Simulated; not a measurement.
## AlP (F-43m): largest Born charge in size, a third of the trace against strain, fitted and tested on a withheld row

The database entry behind the starting cell differs from later determinations by our own check (0.1 to 0.3 % short, probably kX units), so it need not match the best structure at ambient conditions.

System: AlP (F-43m), 1 Al and 1 P in the cell. From the study “AlP (F-43m) under biaxial strain in the (001) plane”.

Method: DFT LDA, scalar-relativistic, plane waves, PAW; PAW set soft_1. Settings shared by all rows: cutoff 420 eV. The PAW files were made for PBE; the program adapts parts of them to the functional of the run, but their partial waves stay those of PBE, an approximation that was not tested in this session. Only the zone centre was solved, so an instability at another wavevector cannot show here.

Stress is positive in compression; energies are extrapolated to zero smearing, and E0 is that at rest; the axis is the normal of the plane; the edges not held and the atoms are relaxed in each cell.

Computed values, one withheld:

```csv
strain (%),"largest Born charge in size, a third of the trace (e)"
-4,2.2134
-3,2.2109
-2,2.2108
-1,2.2131
0,2.2175
1,?
2,2.2346
3,2.2471
4,2.2625
```

**Question.** What largest Born charge in size, a third of the trace should the row at strain = 1 % hold? Fit a suitable law to the other rows.

**Law.** No simple law fixes how Z* follows the strain; it is smooth while the state stays the same, so a cubic is fitted. In symbols, Z* = c0 + c1 x + c2 x² + c3 x³, x in %, with largest Born charge in size, a third of the trace in e.

**Fit.** Least squares on 8 rows gives c0 = 2.2176, c1 = 0.0058763, c2 = 0.0012709 and c3 = 1.6511e-5.

```csv
strain (%),computed,fit,computed − fit
-4,2.2134,2.21337,0.00003
-3,2.2109,2.21096,-0.00006
-2,2.2108,2.21080,0.00000
-1,2.2131,2.21298,0.00012
0,2.2175,2.21760,-0.00010
2,2.2346,2.23457,0.00003
3,2.2471,2.24711,-0.00001
4,2.2625,2.26250,0.00000
```

At zero strain Z* changes by 0.265 % for each percent of strain.

**Prediction.** At strain = 1 % the law predicts 2.22476 e. The computed value is 2.2248 e, within one unit of its last digit of the prediction. The row lies between fitted rows, so this is an interpolation. The miss is of the size of the rounding of the printed values.

Measured cost of this study's runs, whether or not they are used above (LDA, AlP, 2 atoms, cutoff 420 eV), all on 4 threads of Intel Xeon Platinum 8488C (Sapphire Rapids), shared host:

| run | k-mesh | runs | wall time |
| --- | --- | --- | --- |
| cell relaxation | 8×8×8 | 1 | 1.4 s |
| cell relaxation | 12×12×12 | 9 | 1.3 to 6.7 s each |
| DFPT phonons | 12×12×12 | 9 | 11 to 38 s each |

[Logs are printed without paths, hosts, clocks, repeated set-up lines and the standing remarks that a program may print on its own settings, such as how far it seeks lower states.]

[Hosts, paths, dates, database ids (printed as entryN), source tags and the programs' standing remarks are cut or masked in the printed files.]
